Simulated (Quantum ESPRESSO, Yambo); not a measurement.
KBr (Fm-3m), treated twice.

```
K Br
1.0
     0.00000    3.30000    3.30000
     3.30000    0.00000    3.30000
     3.30000    3.30000    0.00000
K Br
1 1
Direct
  0.00000 0.00000 0.00000
  0.50000 0.50000 0.50000
```

The cell and positions come from the Crystallography Open Database and are kept as given unless a step says otherwise.

The first (Yambo, G0W0 on PBE, norm-conserving files, 4×4×4 mesh, 119 bands, screening to 149.7 eV, Godby-Needs plasmon pole) moved the gap on the mesh from 4.44 eV to 7.66 eV.

Q: What gap does the second give (Yambo, evGW on PBE, norm-conserving files, 4×4×4 mesh, 119 bands, screening to 149.7 eV, Godby-Needs plasmon pole, carried to self-consistency)?

8.86 eV, that is +1.20 eV from the first. Updating W too weakens the screening and widens the gap further.

The many-body steps are scalar-relativistic: spin-orbit coupling is not in them.

Wall times in the study that this comes from, which may hold more runs than are used here (PBE, KBr, 2 atoms, cutoff 76 Ry), all on 4 MPI ranks of Arm Neoverse V1, shared host:

| program | run | k-mesh | bands | runs | wall time |
| --- | --- | --- | --- | --- | --- |
| Quantum ESPRESSO's pw.x | SCF | 6×6×6 | – | 1 | 10 s |
| Quantum ESPRESSO's pw.x | states at fixed density | 4×4×4 | 119 | 1 | 12 s |

Each time is that of one step. Some steps read the files of earlier runs, which need not all be listed here.

[Paths, hosts, dates, memory and timing lines, banners, echoed tables and standing remarks are left out of the program output.]

[Logs are printed without paths, hosts, clocks, repeated set-up lines and the standing remarks that a program may print on its own settings, such as how far it seeks lower states.]

[Runs of the session that timed out or met a known fault of the program may be left out.]

[Hosts, paths, dates, database ids (printed as entryN), source tags and the programs' standing remarks are cut or masked in the printed files.]

[This study's Quantum ESPRESSO runs used version 7.5.]
